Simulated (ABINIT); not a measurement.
# CsPbCl3 (Pm-3m): G0W0 with and without spin-orbit coupling

Aim: spinor G0W0 for CsPbCl3 (Pm-3m) beside the scalar-relativistic result.

Method: PBE and many-body steps on it, plane waves, in ABINIT 10.8.3.

## 1. Set-up

It takes space group Pm-3m (No. 221, cubic). Conventional cell: a = 5.605 Å, b = 5.605 Å, c = 5.605 Å, α = 90.00°, β = 90.00°, γ = 90.00°. Nearest to Cs lie 12 Cl at 3.96 Å. Nearest to Pb lie 6 Cl at 2.80 Å. Nearest to Cl lie 2 Pb at 2.80 Å and 4 Cs at 3.96 Å. Farther neighbours and most contacts between anions are not listed.

The cell and positions come from the Crystallography Open Database and are kept as given unless a step says otherwise. Spin-orbit coupling is left out unless a step names it.

## 2. Empty states on the mesh, 2×2×2 mesh, 202 bands

This step: ABINIT 10.8.3; DFT, PBE, plane waves, norm-conserving pseudopotentials.

The sums over transitions need many empty states on a uniform mesh; this step solves for them.

The input, run.abi:

```
acell 3*1.0 Angstrom
rprim 
  5.605000000000 0.000000000000 0.000000000000
  0.000000000000 5.605000000000 0.000000000000
  0.000000000000 0.000000000000 5.605000000000
ntypat 3
znucl 55 82 17
natom 5
typat 1 2 3 3 3
xred 
  0.000000000000 0.000000000000 0.000000000000
  0.500000000000 0.500000000000 0.500000000000
  0.500000000000 0.500000000000 0.000000000000
  0.000000000000 0.500000000000 0.500000000000
  0.500000000000 0.000000000000 0.500000000000
pp_dirpath "pseudos"
pseudos "Cs.upf, Pb.upf, Cl.upf"
ecut 32
ngkpt 2 2 2
nshiftk 1
shiftk 0 0 0
kptopt 1
chksymbreak 0
iscf -2
irdden 1
istwfk *1
nband 202
nbdbuf 18
tolwfr 1e-09
nstep 60
prtvol 0
indata_prefix "in"
outdata_prefix "out"
tmpdata_prefix "tmp"
```

On the command line:

```console
$ OMP_NUM_THREADS=1 mpirun -n 4 abinit run.abi > log
```

Numbers of over 12 decimals in the logs are rounded to 6 here.

The program printed:

```text
.Version 10.8.3 of ABINIT. v10.8.2 released Aug 2026.

 Symmetries : space group Pm -3 m (#221); Bravais cP (primitive cubic)
[... echo of the input left out ...]
== DATASET  1 ==================================================================
-   mpi_nproc: 4, omp_nthreads: 1 (-1 if OMP is not activated)

--- !DatasetInfo
iteration_state: {dtset: 1, }
dimensions: {natom: 5, nkpt: 4, mband: 202, nsppol: 1, nspinor: 1, nspden: 1, mpw: 10280, }
cutoff_energies: {ecut:  32.0, pawecutdg:  -1.0, }
[...]
1.82368    1.82368    1.82368    1.83763    1.86660    1.91410    1.91411    1.91414
   1.91511    1.91511    1.91513    1.92959    1.92963    1.94325    1.94346    1.94672
   1.94690    1.94851
 prteigrs : prtvol=0 or 1, do not print more k-points.

== END DATASET(S) ==============================================================
================================================================================

 -outvars: echo values of variables after computation  --------
            nband         202
             nkpt           4
          spgroup         221
 [... the other variables as echoed above ...]

 Calculation completed.
```

Run time: 1.8 min. Hardware: 4 MPI ranks of Arm Neoverse V1, shared host; peak memory 0.53 GiB.

Numbers from this step:

- gap: 1.932 eV
- k of the valence top: 0.5, 0.5, 0.5
- k of the conduction bottom: 0.5, 0.5, 0.5
- least direct gap: 1.932 eV
- k points computed: 4
- lowest point of the top converged band, above the valence top: 46.75 eV

On this mesh the gap is 1.932 eV.

The density comes from a self-consistent run that is not shown.

## 3. Screening, 2×2×2 mesh, 184 bands, screening to 119.7 eV

The RPA dielectric matrix is built and inverted for each q.

This step: RPA screening on PBE, plane waves, norm-conserving pseudopotentials.

Changes to run.abi since step 2:

```diff
@@ -23,10 +23,11 @@
 chksymbreak 0
-iscf -2
-irdden 1
 istwfk *1
-nband 202
-nbdbuf 18
-tolwfr 1e-09
-nstep 60
-prtvol 0
+occopt 1
+irdwfk 1
+optdriver 3
+nband 184
+ecuteps 4.4
+inclvkb 0
+awtr 1
+symchi 1
 indata_prefix "in"
```

The program printed:

```text
.Version 10.8.3 of ABINIT. v10.8.2 released Aug 2026.

 Symmetries : space group Pm -3 m (#221); Bravais cP (primitive cubic)
[... echo of the input left out ...]
== DATASET  1 ==================================================================
-   mpi_nproc: 4, omp_nthreads: 1 (-1 if OMP is not activated)

--- !DatasetInfo
iteration_state: {dtset: 1, }
dimensions: {natom: 5, nkpt: 4, mband: 184, nsppol: 1, nspinor: 1, nspden: 1, mpw: 10280, }
cutoff_energies: {ecut:  32.0, pawecutdg:  -1.0, }
electrons: {nelect:   5.20000000E+01, charge:   0.00000000E+00, occopt:   1.00000000E+00, tsmear:   1.00000000E-02, }

 SCREENING: Calculation of the susceptibility and dielectric matrices

 Based on a program developped by R.W. Godby, V. Olevano, G. Onida, and L. Reining.
 Incorporated in ABINIT by V. Olevano, G.-M. Rignanese, and M. Torrent.
.Using double precision arithmetic ; gwpc =  8

[... cell and pseudopotentials left out ...]
--------------------------------------------------------------------------------

 ==== K-mesh for the wavefunctions ====
 Number of points in the irreducible wedge :     4
[... list of points left out ...]
 Together with 48 symmetry operations and time-reversal symmetry
 yields     8 points in the full Brillouin Zone.

 ==== Q-mesh for the screening function ====
 Number of points in the irreducible wedge :     4
[... list of points left out ...]
 Together with 48 symmetry operations and time-reversal symmetry
 yields     8 points in the full Brillouin Zone.

 setmesh: FFT mesh size selected  =    40x   40x   40
          total number of points  =        64000

 vcoul_init : cutoff-mode = AUXILIARY_FUNCTION
 q-points for optical limit:   1
     1)      0.000010    0.000020    0.000030

- screening: taking advantage of time-reversal symmetry
- Maximum band index for partially occupied states nbvw = 26
- Remaining bands to be divided among processors   nbcw = 158
- Number of bands treated by each node ~39

 Number of electrons calculated from density =   52.0000; Expected =   52.0000
 average of density, n =  0.043760
 r_s =    1.7604
 omega_plasma =   20.1788 [eV]

 calculating chi0 at frequencies [eV] :
  1    0.000000E+00    0.000000E+00
  2    0.000000E+00    2.017881E+01

--------------------------------------------------------------------------------
  q-point number  1        q = ( 0.000000, 0.000000, 0.000000) [r.l.u.]
--------------------------------------------------------------------------------
[... chi0 elements left out ...]
 For q-point:  0.000010 0.000020 0.000030
  dielectric constant =   7.4008
  dielectric constant without local fields =   8.4619

  Average fulfillment of the sum rule on Im[epsilon] for q-point    1 :     65.43  [%]
[... wings left out ...]
  q-point number  2        q = ( 0.500000, 0.000000, 0.000000) [r.l.u.]
--------------------------------------------------------------------------------
[... chi0 elements left out ...]
  Average fulfillment of the sum rule on Im[epsilon] for q-point    2 :     71.85  [%]

 [... 2 further q-points ...]
```

Elapsed: 32 s, on 4 MPI ranks; peak memory 1.6 GiB.

This step gave:

```yaml
eps_infinity_with_local_fields_on_this_mesh_along_the_program_s_q_direction: 7.401
the_same_without_local_fields: 8.462
plasma_frequency: 20.18 eV
plane_waves_in_the_screening_matrix: 515
```

Local fields lower ε∞ by 13 %. On a Γ-centred mesh this coarse the value itself is usually too large, while a short band sum pulls it down.

## 4. Scalar-relativistic

The self-energy is evaluated for the states that the input lists, and the levels follow from it, in one-shot runs by the linearised quasiparticle equation.

This step: G0W0 on PBE, plane waves, norm-conserving pseudopotentials.

Changes to run.abi since step 3:

```diff
@@ -26,8 +26,17 @@
 irdwfk 1
-optdriver 3
+optdriver 4
 nband 184
+gwcalctyp 0
+ecutsigx 32
+symsigma 1
+nkptgw 2
+kptgw 
+  0.5000000000 0.5000000000 0.5000000000
+  0.0000000000 0.0000000000 0.0000000000
+bdgw 
+  23 29
+  24 29
 ecuteps 4.4
-inclvkb 0
-awtr 1
-symchi 1
+irdscr 1
+ppmodel 1
 indata_prefix "in"
```

The program printed:

```text
.Version 10.8.3 of ABINIT. v10.8.2 released Aug 2026.

 Symmetries : space group Pm -3 m (#221); Bravais cP (primitive cubic)
[... echo of the input left out ...]
== DATASET  1 ==================================================================
-   mpi_nproc: 4, omp_nthreads: 1 (-1 if OMP is not activated)

--- !DatasetInfo
iteration_state: {dtset: 1, }
dimensions: {natom: 5, nkpt: 4, mband: 184, nsppol: 1, nspinor: 1, nspden: 1, mpw: 10280, }
cutoff_energies: {ecut:  32.0, pawecutdg:  -1.0, }
electrons: {nelect:   5.20000000E+01, charge:   0.00000000E+00, occopt:   1.00000000E+00, tsmear:   1.00000000E-02, }

 SIGMA: Calculation of the GW corrections

 Based on a program developped by R.W. Godby, V. Olevano, G. Onida, and L. Reining.
 Incorporated in ABINIT by V. Olevano, G.-M. Rignanese, and M. Torrent.
.Using double precision arithmetic ; gwpc =  8

[... cell and pseudopotentials left out ...]
--------------------------------------------------------------------------------

 ==== K-mesh for the wavefunctions ====
 Number of points in the irreducible wedge :     4
[... list of points left out ...]
 Together with 48 symmetry operations and time-reversal symmetry
 yields     8 points in the full Brillouin Zone.

 ==== Q-mesh for screening function ====
 Number of points in the irreducible wedge :     4
[... list of points left out ...]
 Together with 48 symmetry operations and time-reversal symmetry
 yields     8 points in the full Brillouin Zone.

 vcoul_init : cutoff-mode = AUXILIARY_FUNCTION
 q-points for optical limit:   1
     1)      0.000010    0.000020    0.000030
 setmesh: FFT mesh size selected  =    54x   54x   54
          total number of points  =       157464

 Number of electrons calculated from density =   52.0000; Expected =   52.0000
 average of density, n =  0.043760
 r_s =    1.7604
 omega_plasma =   20.1788 [eV]

 === KS Band Gaps ===
  >>>> For spin  1
   Minimum direct gap =   1.9318 [eV], located at k-point      :   0.5000  0.5000  0.5000
   Fundamental gap    =   1.9318 [eV], Top of valence bands at :   0.5000  0.5000  0.5000
                                       Bottom of conduction at :   0.5000  0.5000  0.5000
 SIGMA fundamental parameters:
 PLASMON POLE MODEL  1
 number of plane-waves for SigmaX                10251
 number of plane-waves for SigmaC and W            515
 number of plane-waves for wavefunctions         10251
 number of bands                                   184
 number of independent spin polarizations            1
 number of spinorial components                      1
 number of k-points in IBZ                           4
 number of q-points in IBZ                           4
 number of symmetry operations                      48
 number of k-points in BZ                            8
 number of q-points in BZ                            8
 number of frequencies for dSigma/dE                 9
 frequency step for dSigma/dE [eV]                0.25
 number of omega for Sigma on real axis              0
 max omega for Sigma on real axis  [eV]           0.00
 zcut for avoiding poles [eV]                     0.10

 EPSILON^-1 parameters (SCR file):
 dimension of the eps^-1 matrix on file            515
 dimension of the eps^-1 matrix used               515
 number of plane-waves for wavefunctions         10251
 number of bands                                   184
 number of q-points in IBZ                           4
 number of frequencies                               2
 number of real frequencies                          1
 number of imag frequencies                          1

 matrix elements of self-energy operator (all in [eV])

 Perturbative Calculation

--- !SelfEnergy_ee
iteration_state: {dtset: 1, }
kpoint     : [   0.500,    0.500,    0.500, ]
spin       : 1
KS_gap     :    1.932
QP_gap     :    3.182
Delta_QP_KS:    1.250
data: !SigmaeeData |
     Band     E0 <VxcDFT>   SigX SigC(E0)      Z dSigC/dE  Sig(E)    E-E0       E
       23   0.573 -14.257 -18.504   3.045   0.775  -0.290 -15.188  -0.932  -0.359
       24   0.573 -14.257 -18.504   3.045   0.775  -0.290 -15.188  -0.932  -0.359
       25   0.573 -14.257 -18.504   3.045   0.775  -0.290 -15.188  -0.932  -0.359
       26   2.787 -15.725 -17.975   1.730   0.796  -0.256 -16.139  -0.414   2.373
       27   4.719 -10.379  -6.296  -3.069   0.824  -0.213  -9.543   0.836   5.555
       28   4.719 -10.379  -6.296  -3.069   0.824  -0.213  -9.543   0.836   5.555
[...]
--- !SelfEnergy_ee
iteration_state: {dtset: 1, }
kpoint     : [   0.000,    0.000,    0.000, ]
spin       : 1
KS_gap     :    5.879
QP_gap     :    7.120
Delta_QP_KS:    1.241
data: !SigmaeeData |
     Band     E0 <VxcDFT>   SigX SigC(E0)      Z dSigC/dE  Sig(E)    E-E0       E
[...]
27   6.131  -6.348  -2.686  -3.295   0.845  -0.183  -6.038   0.310   6.441
       28   7.070  -6.633  -2.878  -3.180   0.846  -0.182  -6.147   0.486   7.556
       29   7.070  -6.633  -2.878  -3.180   0.846  -0.182  -6.147   0.486   7.556

== END DATASET(S) ==============================================================
================================================================================

 -outvars: echo values of variables after computation  --------
           etotal      0.0000000000E+00
            nband         184
             nkpt           4
          spgroup         221
 [... the other variables as echoed above ...]

 Calculation completed.
```

Run time: 35 s. Hardware: 4 MPI ranks; peak memory 1.7 GiB.

This step gave:

- G0W0 gap on the points computed: 3.182 eV
- starting gap on the mesh: 1.932 eV
- k of the valence top: 0.5, 0.5, 0.5
- k of the conduction bottom: 0.5, 0.5, 0.5
- Z at the valence top: 0.796
- Z at the conduction bottom: 0.824
- least direct G0W0 gap on the computed points: 3.182 eV

The gap on the mesh goes from 1.93 eV to 3.18 eV, a correction of +1.25 eV.

## 5. Empty states on the mesh, 2×2×2 mesh, 404 bands

This step: DFT, PBE with spin-orbit coupling, plane waves, norm-conserving pseudopotentials.

Changes to run.abi since step 4:

```diff
@@ -18,2 +18,3 @@
 ecut 32
+nspinor 2
 ngkpt 2 2 2
@@ -23,20 +24,10 @@
 chksymbreak 0
+iscf -2
+irdden 1
 istwfk *1
-occopt 1
-irdwfk 1
-optdriver 4
-nband 184
-gwcalctyp 0
-ecutsigx 32
-symsigma 1
-nkptgw 2
-kptgw 
-  0.5000000000 0.5000000000 0.5000000000
-  0.0000000000 0.0000000000 0.0000000000
-bdgw 
-  23 29
-  24 29
-ecuteps 4.4
-irdscr 1
-ppmodel 1
+nband 404
+nbdbuf 36
+tolwfr 1e-09
+nstep 60
+prtvol 0
 indata_prefix "in"
```

The program printed:

```text
.Version 10.8.3 of ABINIT. v10.8.2 released Aug 2026.

 Symmetries : space group Pm -3 m (#221); Bravais cP (primitive cubic)
[... echo of the input left out ...]
== DATASET  1 ==================================================================
-   mpi_nproc: 4, omp_nthreads: 1 (-1 if OMP is not activated)

--- !DatasetInfo
iteration_state: {dtset: 1, }
dimensions: {natom: 5, nkpt: 4, mband: 404, nsppol: 1, nspinor: 2, nspden: 1, mpw: 10280, }
cutoff_energies: {ecut:  32.0, pawecutdg:  -1.0, }
[...]
1.91502    1.91503    1.91503    1.91506    1.91560    1.91560    1.92978    1.92980
   1.92982    1.93007    1.94103    1.94139    1.94321    1.94340    1.94379    1.94411
   1.94426    1.94448    1.94805    1.95826
 prteigrs : prtvol=0 or 1, do not print more k-points.

== END DATASET(S) ==============================================================
================================================================================

 -outvars: echo values of variables after computation  --------
            nband         404
             nkpt           4
          spgroup         221
 [... the other variables as echoed above ...]

 Calculation completed.
```

Run time: 15 min. Hardware: 4 MPI ranks; peak memory 1.1 GiB; 60 min of CPU time.

Numbers from this step:

```
gap                                                           : 0.6966 eV
k of the valence top                                          : 0.5, 0.5, 0.5
k of the conduction bottom                                    : 0.5, 0.5, 0.5
least direct gap                                              : 0.6966 eV
k points computed                                             : 4
lowest point of the top converged band, above the valence top : 46.63 eV
```

On this mesh the gap is 0.697 eV.

The density comes from a self-consistent run that is not shown, made with spin-orbit coupling and fully relativistic files.

## 6. Screening, 2×2×2 mesh, 368 bands, screening to 119.7 eV

This step: RPA screening on PBE with spin-orbit coupling, plane waves, norm-conserving pseudopotentials.

Changes to run.abi since step 5:

```diff
@@ -24,10 +24,11 @@
 chksymbreak 0
-iscf -2
-irdden 1
 istwfk *1
-nband 404
-nbdbuf 36
-tolwfr 1e-09
-nstep 60
-prtvol 0
+occopt 1
+irdwfk 1
+optdriver 3
+nband 368
+ecuteps 4.4
+inclvkb 0
+awtr 1
+symchi 1
 indata_prefix "in"
```

The program printed:

```text
.Version 10.8.3 of ABINIT. v10.8.2 released Aug 2026.

 Symmetries : space group Pm -3 m (#221); Bravais cP (primitive cubic)
[... echo of the input left out ...]
== DATASET  1 ==================================================================
-   mpi_nproc: 4, omp_nthreads: 1 (-1 if OMP is not activated)

--- !DatasetInfo
iteration_state: {dtset: 1, }
dimensions: {natom: 5, nkpt: 4, mband: 368, nsppol: 1, nspinor: 2, nspden: 1, mpw: 10280, }
cutoff_energies: {ecut:  32.0, pawecutdg:  -1.0, }
electrons: {nelect:   5.20000000E+01, charge:   0.00000000E+00, occopt:   1.00000000E+00, tsmear:   1.00000000E-02, }

 SCREENING: Calculation of the susceptibility and dielectric matrices

 Based on a program developped by R.W. Godby, V. Olevano, G. Onida, and L. Reining.
 Incorporated in ABINIT by V. Olevano, G.-M. Rignanese, and M. Torrent.
.Using double precision arithmetic ; gwpc =  8

[... cell and pseudopotentials left out ...]
--------------------------------------------------------------------------------

 ==== K-mesh for the wavefunctions ====
 Number of points in the irreducible wedge :     4
[... list of points left out ...]
 Together with 48 symmetry operations and time-reversal symmetry
 yields     8 points in the full Brillouin Zone.

 ==== Q-mesh for the screening function ====
 Number of points in the irreducible wedge :     4
[... list of points left out ...]
 Together with 48 symmetry operations and time-reversal symmetry
 yields     8 points in the full Brillouin Zone.

 setmesh: FFT mesh size selected  =    40x   40x   40
          total number of points  =        64000

 vcoul_init : cutoff-mode = AUXILIARY_FUNCTION
 q-points for optical limit:   1
     1)      0.000010    0.000020    0.000030

- screening: taking advantage of time-reversal symmetry
- Maximum band index for partially occupied states nbvw = 52
- Remaining bands to be divided among processors   nbcw = 316
- Number of bands treated by each node ~79

 Number of electrons calculated from density =   52.0000; Expected =   52.0000
 average of density, n =  0.043760
 r_s =    1.7604
 omega_plasma =   20.1788 [eV]

 calculating chi0 at frequencies [eV] :
  1    0.000000E+00    0.000000E+00
  2    0.000000E+00    2.017881E+01

--------------------------------------------------------------------------------
  q-point number  1        q = ( 0.000000, 0.000000, 0.000000) [r.l.u.]
--------------------------------------------------------------------------------
[... chi0 elements left out ...]
 For q-point:  0.000010 0.000020 0.000030
  dielectric constant =  23.8491
  dielectric constant without local fields =  26.5035

  Average fulfillment of the sum rule on Im[epsilon] for q-point    1 :     66.16  [%]
[... wings left out ...]
  q-point number  2        q = ( 0.500000, 0.000000, 0.000000) [r.l.u.]
--------------------------------------------------------------------------------
[... chi0 elements left out ...]
  Average fulfillment of the sum rule on Im[epsilon] for q-point    2 :     73.19  [%]

 [... 2 further q-points ...]
```

Elapsed: 4.1 min, on 4 MPI ranks; peak memory 5.2 GiB.

Numbers from this step:

* ε∞ with local fields, on this mesh, along the program's q direction: 23.85
* the same without local fields: 26.50
* plasma frequency: 20.18 eV
* plane waves in the screening matrix: 515

(Continued in part 2 of 2.)

[Paths, hosts, dates, memory and timing lines, banners, echoed tables and standing remarks are left out of the program output.]

[Logs are printed without paths, hosts, clocks, repeated set-up lines and the standing remarks that a program may print on its own settings, such as how far it seeks lower states.]

[Runs of the session that timed out or met a known fault of the program may be left out.]

[Hosts, paths, dates, database ids (printed as entryN), source tags and the programs' standing remarks are cut or masked in the printed files.]

[G0W0 gaps are taken among the corrected bands and points alone; a level outside them can change the order at an edge.]

[Where the unnamed code stands beside ABINIT at settings called matched, ABINIT's density can come from a denser mesh and the files from another edition; pairs whose starting gaps differed by over 0.03 eV were left out, so agreement reads better than it is.]
